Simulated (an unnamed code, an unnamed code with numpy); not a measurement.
# AlP: band edges, effective masses and transport, part 2 of 2

Wanted: the gap, valleys, effective masses and constant-relaxation-time transport of AlP.

unnamed code; DFT LDA, scalar-relativistic, plane waves, norm-conserving pseudopotentials.

So far, gap on the ground-state mesh (eV): 1.44 in steps 2, 3 and 5.

The database entry behind the starting cell differs from later determinations by our own check (0.1 to 0.3 % short, probably kX units), so it need not match the best structure at ambient conditions.

**6. Transport from the interpolated bands**

Boltzmann transport with one relaxation time: doping only moves the chemical potential, and τ drops out of the Seebeck and Hall coefficients.

This step: DFT LDA, scalar-relativistic, plane waves, norm-conserving pseudopotentials (unnamed code with numpy post-processing).

Numbers from this step:

```yaml
hole_density_of_states_mass_at_300_k: 2.18 m_e, all valleys
electron_density_of_states_mass_at_300_k: 0.766 m_e, all valleys; rough where light
gap_used: 1.445 eV
```

Rigid bands, constant relaxation time; rows that the mesh does not resolve are left out; x, y and z agree. Transport, by row, the first 40 of 48 rows:

```
T (K)  doping (cm^-3, + holes)  mu - E_VBM (eV)  S x (uV/K)  sigma/tau x (1/(Ω m s))  kappa_e/tau x (W/(m K s))  S² sigma/tau x (W/(m K² s))  R_H, B along z (cm³/C)  Lorenz number (1e-8 V²/K²)  conductivity mass (m_e)  minority/majority carriers  mean S with tau ~ 1/DOS (uV/K)
  300                 -1.00e21            1.851       -28.5                  6.42e19                    4.67e14                      5.20e10                -0.00466                        2.42                    0.439                    6.60e-33                             -11
  300                 -3.00e20            1.643       -52.5                  2.21e19                    1.55e14                      6.11e10                 -0.0181                        2.33                    0.382                    6.60e-29                           -27.2
  300                 -1.00e20             1.54       -98.2                  8.05e18                    5.19e13                      7.77e10                 -0.0563                        2.15                     0.35                    1.10e-26                           -63.1
  300                 -3.00e19            1.476      -175.9                  2.51e18                    1.47e13                      7.76e10                  -0.189                        1.95                    0.337                    4.40e-25                          -134.8
  300                 -1.00e19            1.437      -262.1                  8.44e17                    4.73e12                      5.80e10                   -0.57                        1.87                    0.334                    5.90e-24                          -216.4
  300                 -3.00e18            1.402      -362.8                  2.54e17                    1.40e12                      3.34e10                    -1.9                        1.84                    0.333                    7.50e-23                          -314.8
  300                 -1.00e18            1.373      -456.5                  8.47e16                    4.64e11                      1.76e10                   -5.71                        1.83                    0.333                    7.10e-22                          -407.8
  300                 -1.00e17            1.312      -654.5                  8.47e15                    4.63e10                       3.63e9                   -57.1                        1.82                    0.333                    7.20e-20                          -605.5
  300                  1.00e17            0.173         812                  5.20e15                    2.58e10                       3.43e9                      60                        1.65                    0.542                    7.20e-20                             760
  300                  1.00e18           0.1134       613.6                  5.20e16                    2.58e11                      1.96e10                    5.99                        1.65                    0.542                    7.20e-22                           561.8
  300                  3.00e18           0.0848         519                  1.56e17                    7.74e11                      4.20e10                       2                        1.65                    0.542                    7.90e-23                           467.7
  300                  1.00e19            0.053       415.5                  5.21e17                    2.59e12                      9.00e10                   0.596                        1.65                    0.541                    7.00e-24                           365.8
  300                  3.00e19           0.0228       321.6                  1.57e18                    7.80e12                      1.62e11                   0.197                        1.66                    0.538                    7.20e-25                             276
  300                  1.00e20          -0.0144       220.3                  5.27e18                    2.66e13                      2.56e11                  0.0574                        1.68                    0.535                    5.10e-26                           185.9
  300                  3.00e20          -0.0597         132                  1.56e19                    8.58e13                      2.72e11                  0.0181                        1.83                    0.542                    3.00e-27                           110.9
  300                  1.00e21          -0.1508        60.6                  4.75e19                    3.23e14                      1.75e11                 0.00492                        2.27                    0.593                    2.60e-29                            37.6
  600                 -1.00e21            1.843         -57                  6.39e19                    9.13e14                      2.08e11                 -0.0046                        2.38                    0.441                    8.30e-17                             -25
  600                 -3.00e20             1.63      -101.5                  2.16e19                    2.84e14                      2.23e11                 -0.0178                        2.19                    0.391                    1.70e-14                           -59.3
  600                 -1.00e20            1.516      -168.6                  7.69e18                    9.25e13                      2.19e11                 -0.0553                           2                    0.366                    4.70e-13                            -120
  600                 -3.00e19             1.43      -260.6                  2.37e18                    2.71e13                      1.61e11                  -0.187                         1.9                    0.356                    8.10e-12                          -209.1
  600                 -1.00e19            1.366      -351.7                  7.98e17                    8.92e12                      9.87e10                  -0.561                        1.86                    0.353                    8.40e-11                            -299
  600                 -3.00e18            1.301      -454.2                  2.40e17                    2.67e12                      4.95e10                   -1.87                        1.85                    0.352                    9.80e-10                          -401.1
  600                 -1.00e18            1.244      -548.5                  8.00e16                    8.87e11                      2.41e10                   -5.62                        1.85                    0.352                     8.90e-9                          -495.2
  600                 -1.00e17            1.125      -746.8                  8.01e15                    8.87e10                       4.47e9                   -56.2                        1.85                    0.352                     9.00e-7                          -693.4
  600                  1.00e17           0.4046       886.6                  5.00e15                    4.98e10                       3.93e9                      54                        1.66                    0.564                     9.00e-7                           849.2
  600                  1.00e18           0.2855       688.2                  5.00e16                    4.98e11                      2.37e10                     5.4                        1.66                    0.564                     9.00e-9                           650.8
  600                  3.00e18           0.2286       593.6                  1.50e17                    1.49e12                      5.28e10                     1.8                        1.66                    0.564                    9.90e-10                           556.2
  600                  1.00e19           0.1659       489.9                  5.00e17                    4.99e12                      1.20e11                   0.539                        1.66                    0.564                    8.90e-11                           452.8
  600                  3.00e19           0.1078       395.6                  1.50e18                    1.50e13                      2.34e11                   0.179                        1.67                    0.564                    9.60e-12                             359
  600                  1.00e20           0.0409         293                  4.97e18                    5.09e13                      4.27e11                  0.0532                        1.71                    0.567                    7.90e-13                           257.9
  600                  3.00e20          -0.0292       202.2                  1.47e19                    1.59e14                      6.00e11                  0.0173                         1.8                    0.576                    6.80e-14                           169.1
  600                  1.00e21          -0.1375       115.5                  4.63e19                    5.73e14                      6.17e11                 0.00489                        2.06                    0.609                    2.50e-15                            83.1
  900                 -1.00e21             1.83       -84.7                  6.34e19                    1.33e15                      4.55e11                -0.00452                        2.33                    0.444                    2.70e-11                           -40.9
  900                 -3.00e20            1.607      -143.6                  2.10e19                    4.03e14                      4.33e11                 -0.0173                        2.13                    0.403                     1.60e-9                           -90.9
  900                 -1.00e20            1.475      -219.9                  7.35e18                    1.32e14                      3.56e11                 -0.0539                           2                    0.383                     2.60e-8                          -163.4
  900                 -3.00e19            1.364      -316.4                  2.25e18                    3.92e13                      2.25e11                  -0.182                        1.94                    0.376                     3.60e-7                          -258.4
  900                 -1.00e19            1.273      -408.9                  7.55e17                    1.30e13                      1.26e11                  -0.548                        1.92                    0.373                     3.50e-6                          -350.4
  900                 -3.00e18            1.178      -511.9                  2.27e17                    3.92e12                      5.95e10                   -1.83                        1.92                    0.372                     4.00e-5                          -453.1
  900                 -1.00e18            1.092      -605.9                  7.57e16                    1.36e12                      2.78e10                   -5.48                           2                    0.372                     3.60e-4                          -547.4
  900                 -1.00e17           0.9162      -759.8                  8.00e15                    7.36e11                       4.62e9                   -50.2                        10.2                        -                       0.034                          -734.7
```

Mean of the diagonal. The Seebeck coefficient by p-type doping:

```csv
p-type doping (cm^-3),300 K (μV/K),600 K (μV/K),900 K (μV/K)
1.0e17,812,887,830
1.0e18,614,688,736
3.0e18,519,594,643
1.0e19,416,490,539
3.0e19,322,396,445
1.0e20,220,293,342
3.0e20,132,202,250
1.0e21,60.6,116,158
```

Density of states against energy, zero at the valence-band maximum; read off at these points:

| energy (eV) | density of states (states/eV/cell) |
| --- | --- |
| -1.50 | 1.66 |
| -1.40 | 1.55 |
| -1.30 | 1.61 |
| -1.20 | 1.54 |
| -1.10 | 1.54 |
| -1.06 | 1.61 |
| -1.00 | 1.55 |
| -0.90 | 1.59 |
| -0.80 | 1.57 |
| -0.78 | 1.58 |
| -0.70 | 1.15 |
| -0.60 | 0.946 |
| -0.50 | 0.752 |
| -0.40 | 0.611 |
| -0.30 | 0.564 |
| -0.20 | 0.447 |
| -0.10 | 0.255 |
| 0.00 | 0.025 |
| 0.10 | 0 |
| 0.20 | 0 |
| 0.30 | 0 |
| 0.40 | 0 |
| 0.50 | 0 |
| 0.60 | 0 |
| 0.70 | 0 |
| 0.80 | 0 |
| 0.90 | 0 |
| 1.00 | 0 |
| 1.10 | 0 |
| 1.20 | 0 |
| 1.30 | 0 |
| 1.40 | 0 |
| 1.50 | 0.04 |
| 1.60 | 0.085 |
| 1.70 | 0.130 |
| 1.80 | 0.166 |
| 1.90 | 0.176 |
| 2.00 | 0.256 |
| 2.10 | 0.292 |
| 2.20 | 0.336 |
| 2.30 | 0.376 |
| 2.40 | 0.460 |
| 2.50 | 0.474 |
| 2.60 | 0.592 |
| 2.70 | 0.702 |
| 2.80 | 0.827 |
| 2.90 | 0.817 |

Settings: bands on 16×16×16 points, 940 star functions (5 a point), sums on 99×99×99; no shift of the gap.

The thermal density-of-states mass of electrons, 0.77 mₑ, agrees with 0.74 mₑ from the curvature and the valley count.

**7. Outcome**

```
gap                                                      : 1.445 eV, indirect
valence-band maximum                                     : Γ
conduction-band minimum                                  : X
electron masses (mₑ)                                     : 0.241, 0.241, 0.775
electron valleys                                         : 3
hole masses along [100], from the top branch down (mₑ)   : 0.541, 0.541, 0.194
hole masses along [111], from the top branch down (mₑ)   : 1.4, 1.4, 0.135
Seebeck coefficient at 300 K, n-type 1e19 cm⁻³ (x, y, z) : -262, -262, -262 µV/K
Seebeck coefficient at 300 K, p-type 1e19 cm⁻³ (x, y, z) : 416, 416, 416 µV/K
```

In words: AlP has an indirect gap of 1.45 eV at this level, from Γ to X, with conductivity masses of 0.31 mₑ (from the curvature) for electrons and 0.54 mₑ (thermal average) for holes. The conduction valley is strongly anisotropic: its heaviest mass is 3.2 times its lightest. The valence top is 3-fold degenerate, so holes have several branches whose masses depend on direction. At 1e20 cm⁻³ and 300 K the power factor over τ is larger for holes, by a factor of 3.3; equal relaxation times are assumed, which favours heavy bands. Between 1e17 and 1e18 cm⁻³ the Seebeck coefficient of holes falls by 198 µV/K, the (k/e) ln 10 = 198 µV/K a decade of a non-degenerate gas. Semilocal functionals usually give gaps that are too small, and light masses that are too light along with them. The cell is held at the given size, where this functional leaves a pressure of -1.2 GPa; gaps, masses and elastic constants belong to that cell. Without spin–orbit coupling the valence top is threefold; the coupling would split off one band and change the heavy-hole masses.

Wall times in the study that this comes from, which may hold more runs than are used here (unnamed code, LDA, AlP, 2 atoms, cutoff 653.1 eV), all on 4 threads of Arm Neoverse V2, shared host:

| run | k-mesh | dense mesh | wall time |
| --- | --- | --- | --- |
| SCF | 6×6×6 | – | 0.85 s |
| SCF | 8×8×8 | – | 0.77 s |
| SCF, dense-mesh levels and bands, from a saved state | 8×8×8 | 16×16×16 | 3.4 s |
| SCF and states at listed k-points, from a saved state | 8×8×8 | – | 2.4 s |

Each time is that of one step. Some steps read the files of earlier runs, which need not all be listed here.

[Launcher and loader lines and one remark on files are left out of these logs.]

[Logs are printed without paths, hosts, clocks, repeated set-up lines and the standing remarks that a program may print on its own settings, such as how far it seeks lower states.]

[Hosts, paths, dates, database ids (printed as entryN), source tags and the programs' standing remarks are cut or masked in the printed files.]
